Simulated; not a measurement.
## CrAgS2: which magnetic order is lowest

A self-consistent run ends on one state, which hangs on the start. Several orders of CrAgS2 are therefore started and their energies compared.

Calculated with an electronic-structure code; PBE with U = 3.5 eV on Cr d; plane-wave spin-polarised DFT, collinear, PAW, self-consistent single point; PAW set soft_1.

The database entry behind the starting cell differs from later determinations by our own check (c about 0.3 % short), so it need not match the best structure at ambient conditions.

## (1) The starting structure

It takes space group R3m (No. 160, trigonal). Conventional cell: a = 3.497 Å, b = 3.497 Å, c = 20.481 Å, α = 90.00°, β = 90.00°, γ = 120.00°. Nearest to Cr lie 6 S at 2.39 to 2.45 Å. Nearest to Ag lie 4 S at 2.36 to 2.71 Å. Nearest to S lie 1 Ag at 2.36 Å and 3 Cr at 2.39 Å. S has 3 Cr at 2.45 Å and 3 Ag at 2.71 Å nearest. Farther neighbours and most contacts between anions are not listed.

## (2) Order 1, typed as ferro +

A self-consistent run from these starting moments shows which magnetic state they lead to.

All moments start parallel, the simplest order.

input.yaml

```yaml
crystal:
  lattice:
    - [1.7487, 1.0096124157, 6.827]
    - [-1.7487, 1.0096124157, 6.827]
    - [0.0, -2.0192248315, 6.827]
  atoms:
    - { symbol: Cr, position: [0.0, 0.0, 0.0], spin: 3.0 }
    - { symbol: Ag, position: [0.156, 0.156, 0.156] }
    - { symbol: S, position: [0.2713, 0.2713, 0.2713] }
    - { symbol: S, position: [0.7341, 0.7341, 0.7341] }
magnetization:
  spin_polarized: true
kpoints:
  mp_grid: { grid: [8, 8, 8] }
hamiltonian:
  xc: pbe
  hubbard:
    sites: [{ species: Cr, l: d, u_eff: 3.5 }]
    projectors: ortho-atomic
  pseudopotentials: { kind: paw, paw: { folder: soft_1 } }
scf:
  occupations: { method: fermi_dirac, width: 0.05 }
checkpoint:
  write: ground.run
  compress: false
  write_wavefunctions: false
  write_every: 100000
output:
  write_density: true
  write_potential: true
  elf: true
  volumetric_format: npy
```

Run with:

```sh
> dft run input.yaml --threads 4 --pin off --max-ram 8192MiB --backend cpu --events-out ev --progress --plain --runs-dir out
```

Numbers of over 12 decimals in the logs are rounded to 6 here.

Output:

```text
basis.fft_grid_basis auto: the FFT boxes are laid along the combinations [[1, -1, 0], [0, 1, 0], [0, -1, 1]] of the cell's own vectors, 3.497, 7.119 and 3.497 Å long. The dense box has 24×48×24 points. Along the cell's own vectors, as sized, it would have 48×48×48, 4.00 times as many. Of the 6 symmetry operations that the crystal satisfies within crystal.symmetry.tolerance (time reversal apart; of a slab, those that  [...]
Engine: dft, x86_64-unknown-linux-gnu
Pseudopotentials: kind: paw
Pseudopotential: Cr, paw, valence charge 14, recommended cutoff 420 eV (normal), soft_1/Cr.paw
Pseudopotential: Ag, paw, valence charge 19, recommended cutoff 420 eV (normal), soft_1/Ag.paw
Pseudopotential: S, paw, valence charge 6, recommended cutoff 420 eV (normal), soft_1/S.paw
Functional definition: PBE
  parameter kappa = 0.804
  parameter beta = 0.066725
  exchange = pbe_x(kappa = kappa, mu = beta*pi^2/3)
  correlation = pbe_c(beta = beta)
Crystal: 4 atoms, lattice volume = 72.319 Å³
Basis set: ecut = 420 eV, 1415 PW (Γ), FFT grids on a1−a2, a2, −a2+a3
Bands: 29, of which v1, the nominal top of the filled ones, is band 23 counted from 1 (22 counted from 0)
Symmetry: 6 space group operations
Space group: R3m (ITA 160), of the structure as read, at distance tolerance 4.2e-5 Å
Magnetic group: BNS 160.65 (UNI 1295), of the structure as read, at distance tolerance 4.2e-5 Å
k-points: 65 of 512 (time reversal used)
Non-local potential: Cr, projectors of the file, l = 0: 3, l = 1: 2, l = 2: 3, l = 3: 1
Non-local potential: Ag, projectors of the file, l = 0: 3, l = 1: 2, l = 2: 2, l = 3: 1
Non-local potential: S, projectors of the file, l = 0: 2, l = 1: 2, l = 2: 1
PAW form: soft (Blöchl's): semilocal exchange-correlation on the pseudo side does not see the compensation charge
PAW one-centre angular grid: Cr, 590 points (default); XC on 64 Gauss nodes
PAW one-centre angular grid: Ag, 590 points (default); XC on 64 Gauss nodes
PAW one-centre angular grid: S, 110 points (default); XC on 64 Gauss nodes
Initial density: superposition of atomic densities (chi_scale 0.1, normalization cell, long waves kept (reshape's long-wave potential 0.20 eV rms))
Starting moments: Σ|m| = 3 μB on 1 of 4 sites
Initial wavefunctions: pseudopotential atomic-orbital guess
Functional: x = pbe(κ = 0.804, μ = 0.219515), c = pbe(β = 0.066725)
SCF iter   1: F=—  HF=-12772.963983 eV  |F-HF|=—  |Δ(HF+E_count)|=         —  Δρ=5.64e-2 (↑5.64e-2 ↓3.30e-2)  dr2=1.48e1  dr2_m=3.61e-1  M=3.054 μB ∫|m|=4.149 μB  β_m=1.00  ethr=3.10e-3  ⟨swp⟩=6.3  Hψ=17293  notcnv=0
preconditioner: auto → Kerker (q_TF=auto, 2.521 Å⁻¹)  [metal: Δε(μ)=0.099 eV  Ē_g=7.898 eV  σ=0.050 eV  W_gap=0.46  n_scr=22 (ndim 8)  ℏωp=23.5 eV  f_vac=0.000  D(μ)=1.00/eV (n_scr^D=2)]
spin=Collinear: Kerker preconditioning applied to the charge; magnetization (m = ρ↑ − ρ↓) channel mixes plain (no charge-response kernel on spin).
SCF iter   2: F=—  HF=-12772.466232 eV  |F-HF|=—  |Δ(HF+E_count)|=   4.98e-1  Δρ=2.39e-2 (↑2.39e-2 ↓1.82e-2)  dr2=3.00e0  dr2_m=8.74e-2  M=3.000 μB ∫|m|=4.000 μB  β_m=0.30  ethr=3.10e-3  ⟨swp⟩=3.7  Hψ=8157  notcnv=0  defer=108
preconditioner: auto → Resta (q_TF=auto, 2.521 Å⁻¹)  ε∞=8.6  [insulator: Δε(μ)=0.511 eV  Ē_g=8.502 eV  σ=0.050 eV  W_gap=0.99  n_scr=22 (ndim 8)  ℏωp=23.5 eV  f_vac=0.000  D(μ)=0.01/eV (n_scr^D=0)  ε∞_Penn≈8.6]
spin=Collinear: Resta preconditioning applied to the charge; magnetization (m = ρ↑ − ρ↓) channel mixes plain (no charge-response kernel on spin).
SCF iter   3: F=—  HF=-12772.328866 eV  |F-HF|=—  |Δ(HF+E_count)|=   1.37e-1  Δρ=1.46e-2 (↑1.46e-2 ↓1.24e-2)  dr2=1.49e0  dr2_m=3.95e-2  M=3.000 μB ∫|m|=4.007 μB  β_m=0.30  ethr=3.10e-3  ⟨swp⟩=2.1  Hψ=5266  notcnv=0  defer=113
SCF iter   4: F=—  HF=-12772.168983 eV  |F-HF|=—  |Δ(HF+E_count)|=   1.60e-1  Δρ=7.82e-3 (↑7.82e-3 ↓6.57e-3)  dr2=1.50e-1  dr2_m=2.04e-2  M=3.000 μB ∫|m|=3.994 μB  β_m=0.30  ethr=3.10e-3  ⟨swp⟩=2.9  Hψ=5859  notcnv=0  defer=112
SCF iter   5: F=—  HF=-12772.219684 eV  |F-HF|=—  |Δ(HF+E_count)|=   5.07e-2  Δρ=8.81e-3 (↑8.81e-3 ↓4.30e-3)  dr2=4.72e-2  dr2_m=2.29e-2  M=3.000 μB ∫|m|=3.916 μB  β_m=0.30  ethr=3.34e-4  ⟨swp⟩=3.2  Hψ=6034  notcnv=0  defer=106
SCF iter   6: F=—  HF=-12772.258668 eV  |F-HF|=—  |Δ(HF+E_count)|=   3.90e-2  Δρ=5.14e-3 (↑5.14e-3 ↓3.71e-3)  dr2=1.50e-2  dr2_m=1.10e-2  M=3.000 μB ∫|m|=3.907 μB  β_m=0.30  ethr=1.05e-4  ⟨swp⟩=2.2  Hψ=5073  notcnv=0  defer=106
SCF iter   7: F=—  HF=-12772.281393 eV  |F-HF|=—  |Δ(HF+E_count)|=   2.27e-2  Δρ=3.64e-3 (↑2.28e-3 ↓3.64e-3)  dr2=4.31e-3  dr2_m=5.18e-3  M=3.000 μB ∫|m|=3.901 μB  β_m=0.30  ethr=3.32e-5  ⟨swp⟩=2.2  Hψ=6124  notcnv=0  defer=106
SCF iter   8: F=—  HF=-12772.294938 eV  |F-HF|=—  |Δ(HF+E_count)|=   1.35e-2  Δρ=3.72e-3 (↑3.72e-3 ↓2.31e-3)  dr2=3.87e-3  dr2_m=5.69e-3  M=3.000 μB ∫|m|=3.866 μB  β_m=0.30  ethr=9.58e-6  ⟨swp⟩=2.0  Hψ=6796  notcnv=0  defer=106
SCF iter   9: F=—  HF=-12772.303318 eV  |F-HF|=—  |Δ(HF+E_count)|=   8.38e-3  Δρ=2.31e-3 (↑2.31e-3 ↓2.02e-3)  dr2=5.36e-4  dr2_m=3.08e-3  M=3.000 μB ∫|m|=3.856 μB  β_m=0.30  ethr=8.60e-6  ⟨swp⟩=2.4  Hψ=6259  notcnv=0  defer=106
SCF iter  10: F=—  HF=-12772.308393 eV  |F-HF|=—  |Δ(HF+E_count)|=   5.08e-3  Δρ=2.45e-3 (↑2.45e-3 ↓1.51e-3)  dr2=1.04e-3  dr2_m=2.58e-3  M=3.000 μB ∫|m|=3.838 μB  β_m=0.30  ethr=1.19e-6  ⟨swp⟩=2.3  Hψ=5509  notcnv=0  defer=106
SCF iter  11: F=—  HF=-12772.311599 eV  |F-HF|=—  |Δ(HF+E_count)|=   3.21e-3  Δρ=2.17e-3 (↑2.17e-3 ↓1.22e-3)  dr2=1.07e-3  dr2_m=1.89e-3  M=3.000 μB ∫|m|=3.824 μB  β_m=0.30  ethr=1.19e-6  ⟨swp⟩=2.4  Hψ=5518  notcnv=0  defer=106
SCF iter  12: F=—  HF=-12772.313507 eV  |F-HF|=—  |Δ(HF+E_count)|=   1.91e-3  Δρ=1.54e-3 (↑1.54e-3 ↓1.16e-3)  dr2=1.92e-4  dr2_m=1.21e-3  M=3.000 μB ∫|m|=3.814 μB  β_m=0.30  ethr=1.19e-6  ⟨swp⟩=2.3  Hψ=5430  notcnv=0  defer=106
SCF iter  13: F=—  HF=-12772.314768 eV  |F-HF|=—  |Δ(HF+E_count)|=   1.26e-3  Δρ=1.24e-3 (↑1.24e-3 ↓1.05e-3)  dr2=4.75e-5  dr2_m=8.65e-4  M=3.000 μB ∫|m|=3.805 μB  β_m=0.30  ethr=4.27e-7  ⟨swp⟩=2.5  Hψ=5592  notcnv=0  defer=106
Mixer restart at iter 13: flushing history
spin-set hold released at iteration 13 (site moments contracting): the magnetisation degrees of freedom join the quasi-Newton model from the next iteration; the mixer history was flushed
SCF iter  14: F=—  HF=-12772.315624 eV  |F-HF|=—  |Δ(HF+E_count)|=   8.56e-4  Δρ=1.13e-3 (↑1.13e-3 ↓8.84e-4)  dr2=7.30e-5  dr2_m=6.69e-4  M=3.000 μB ∫|m|=3.795 μB  β_m=0.39  ethr=1.06e-7  ⟨swp⟩=2.0  Hψ=6128  notcnv=0  defer=106
SCF iter  15: F=—  HF=-12772.317290 eV  |F-HF|=—  |Δ(HF+E_count)|=   1.67e-3  Δρ=5.02e-4 (↑3.48e-4 ↓5.02e-4)  dr2=2.52e-5  dr2_m=1.15e-4  M=3.000 μB ∫|m|=3.765 μB  β_m=0.58  ethr=1.06e-7  ⟨swp⟩=3.0  Hψ=7406  notcnv=0  defer=106
SCF iter  16: F=—  HF=-12772.317613 eV  |F-HF|=—  |Δ(HF+E_count)|=   3.22e-4  Δρ=2.73e-4 (↑2.73e-4 ↓1.31e-4)  dr2=2.66e-5  dr2_m=2.55e-5  M=3.000 μB ∫|m|=3.743 μB  β_m=0.69  ethr=5.61e-8  ⟨swp⟩=2.6  Hψ=6599  notcnv=0  defer=106
SCF iter  17: F=—  HF=-12772.317640 eV  |F-HF|=—  |Δ(HF+E_count)|=   2.79e-5  Δρ=5.47e-5 (↑5.47e-5 ↓4.14e-5)  dr2=8.44e-6  dr2_m=3.28e-7  M=3.000 μB ∫|m|=3.737 μB  β_m=0.75  ethr=5.61e-8  ⟨swp⟩=2.0  Hψ=6364  notcnv=0  defer=106
SCF iter  18: F=—  HF=-12772.317640 eV  |F-HF|=—  |Δ(HF+E_count)|=   3.63e-7  Δρ=1.83e-5 (↑1.83e-5 ↓9.97e-6)  dr2=7.44e-7  dr2_m=4.12e-8  M=3.000 μB ∫|m|=3.736 μB  β_m=0.76  ethr=1.88e-8  ⟨swp⟩=1.5  Hψ=4088  notcnv=0  defer=106
SCF iter  19: F=-12772.317640 eV  HF=-12772.317640 eV  |F-HF|=2.26e-9  |Δ(HF+E_count)|=   6.16e-8  Δρ=2.68e-6 (↑2.68e-6 ↓2.35e-6)  dr2=7.29e-9  dr2_m=2.34e-9  M=3.000 μB ∫|m|=3.736 μB  ethr=2.22e-10  ⟨swp⟩=6.2  Hψ=13335  notcnv=0
SCF 1 converged in 19 iterations: F = -12772.317640 eV  dr2 = 7.29e-9
  greatest PAW one-centre occupation: 1.001 electrons in one spin orbital (limit 2), on the Ag atom at site 1 (counted from 0), in its partial waves of l = 0
SCF converged after 19 iterations
Magnetization: 3.0000 μB (24.0000 up, 21.0000 down)
Absolute magnetization: 3.7370 μB (∫|ρ↑−ρ↓|, with the PAW one-centre terms)
Spin contamination: 0.1622 ħ² per cell (⟨S²⟩ above its minimum at these occupations)
Per-site moments (μB) at R_I (Å): [(2.922575, 0.984091), (-0.021179, 0.97410196125), (-0.152257, 0.97410196125), (-0.114888, 1.009126)]
Free energy (F): -12772.317640 eV
Harris-Foulkes:  -12772.317640 eV  (|F-HF|=2.26e-9)
Internal energy: -12772.317612 eV  (E = F + TS)
E sigma→0 (E₀):  -12772.317626 eV
Entropy (-TS):   -0.000028 eV (-0.007 meV/atom)
Fermi energy:    10.464854 eV
--- Per-component energies (eV) ---
  E_band       = -584.902872
  E_kinetic    = 981.046604
  E_local      = -4848.033082  (includes V_loc(G=0)·N_el)
  E_nonlocal   = 148.695861
  E_hartree    = 2222.828773
  E_xc         = -451.487777
  E_vxc        = -512.409680  (∫ρ·V_xc dr)
  E_hubbard    = 1.934035  (on-site DFT+U / exact-exchange correction)
  E_vhub       = -4.443433  (the Hubbard potential's part of the band-sum identity)
  E_paw        = -6395.665193  (= ΣΔE_a)
  E_vpaw       = -795.418272  (= ΣTr[D̂ρ^β])
  E_aug_tail   = 0.001226  (compensation charges beyond the density's cutoff)
  E_ewald      = -4431.638060
  E_smearing   = -0.000028  (= −TS)
  E_closure    = 0.000000  (closes the sum)
  Σ components = -12772.317640   (vs F -12772.317640, Δ=0.00e0)
--- Band table (eV; the first three rows and the last of 130) ---
  k-point 0 ↑: bands = [... 19 lower, 7.5745, 7.5853, 8.9862, 10.1633, 10.1633, 12.2997, 12.3442, 12.3442, ... 2 higher]
  k-point 1 ↑: bands = [... 19 lower, 7.4332, 7.5808, 9.2503, 9.5743, 10.1087, 11.6497, 12.2131, 12.9667, ... 2 higher]
  k-point 2 ↑: bands = [... 19 lower, 7.1805, 7.5683, 8.6902, 9.5506, 9.7950, 11.0840, 12.0460, 13.8479, ... 2 higher]
  k-point 64 ↓: bands = [... 19 lower, 9.6493, 9.6493, 12.9634, 12.9634, 13.2928, 14.4131, 14.4131, 14.4383, ... 2 higher]
Occupation matrices written to <dir>
```

Wall time 4.1 s (4 threads of AMD EPYC 9B45 (Zen 5), shared host); peak memory 0.65 GiB.

Site moment by atom:

| atom | site moment (μB) |
| --- | --- |
| Cr1 | 2.92 |
| Ag2 | -0.02 |
| S3 | -0.15 |
| S4 | -0.11 |

The run ends ferromagnetic, with moments up to 2.92 μB.

Spin density in the ac plane of the conventional cell at fractional y = 0.000, with atoms of Cr and Ag and S within 0.2 Å of it.

Ten even steps from '0' (-0.1 e/Å³) to '9' (2.7 e/Å³), each cell a mean:
```
64100000000125
00000000000000
00000000000000
00000000000000
00000000000000
00000000000000
00000000000000
00000000000000
00000000000000
00000000000000
00000000000000
00000000000000
00000000000000
00000000000000
00000000000000
00000000000000
00000000000000
00000000000000
00000000000000
00000000000000
00000000000000
00000000000000
00000000000000
96210000000147
```
Columns run along a (3.5 Å), rows up along c (20.5 Å), edges of the conventional cell, whose origin can differ from the input's. Atoms in or near the plane, at fractional coordinates: Cr at (0.00, 0.00), Ag at (0.00, 0.84), S at (0.00, 0.73), S at (0.00, 0.27).

Valence density in the ac plane of the conventional cell at fractional y = 0.000, with atoms of Cr and Ag and S within 0.2 Å of it. It is the smooth field of the valence electrons, not physical close to the nuclei.

Values in e/Å³, 24 rows by 14 columns, each cell a mean:
```
 8  5  2  1  0  0  0  0  0  0  0  1  3  7
 0  0  0  0  0  0  0  0  0  0  0  0  0  0
 2  1  1  0  0  0  0  0  0  0  0  0  1  1
17 13  6  2  0  0  0  0  0  0  1  3  8 14
 5  4  2  1  0  0  0  0  0  0  0  1  2  4
 1  1  1  0  0  0  0  0  0  0  0  0  1  1
 1  1  1  1  0  0  0  0  0  0  1  1  1  1
 1  1  1  0  0  0  0  0  0  0  0  0  1  1
 0  0  0  0  0  0  0  0  0  0  0  0  0  0
 0  0  0  0  0  0  0  1  0  0  0  0  0  0
 0  0  0  0  0  0  0  0  0  0  0  0  0  0
 0  0  0  0  0  0  0  0  0  0  0  0  0  0
 0  0  0  0  0  0  0  0  0  0  0  0  0  0
 0  0  0  0  0  0  0  0  0  0  0  0  0  0
 0  0  0  0  0  0  1  1  0  0  0  0  0  0
 0  0  0  0  0  0  0  0  0  0  0  0  0  0
 1  1  1  0  0  0  0  0  0  0  0  0  1  1
 1  1  1  1  0  0  0  0  0  0  1  1  1  1
 1  1  1  0  0  0  0  0  0  0  0  0  1  1
 0  0  0  0  0  0  0  0  0  0  0  0  0  0
 0  0  0  0  0  0  0  0  0  0  0  0  0  0
 0  0  0  0  0  0  0  0  0  0  0  0  0  0
 0  0  0  0  0  0  0  0  0  0  0  0  0  0
12  8  3  1  0  0  0  0  0  0  0  1  5 10
```
Columns run along a (3.5 Å), rows up along c (20.5 Å), edges of the conventional cell, whose origin can differ from the input's. Atoms in or near the plane, at fractional coordinates: Cr at (0.00, 0.00), Ag at (0.00, 0.84), S at (0.00, 0.73), S at (0.00, 0.27).

[end of part 1 of 2]

[Logs and program files are shortened in this print: banners, set-up blocks, solver, clock and traceback lines can be left out without a mark of their own.]

[Logs are printed without paths, hosts, clocks, repeated set-up lines and the standing remarks that a program may print on its own settings, such as how far it seeks lower states.]

[Hosts, paths, dates, database ids (printed as entryN), source tags and the programs' standing remarks are cut or masked in the printed files.]

[Where a cell is said to come from a database of computed structures, the database is the Materials Project.]
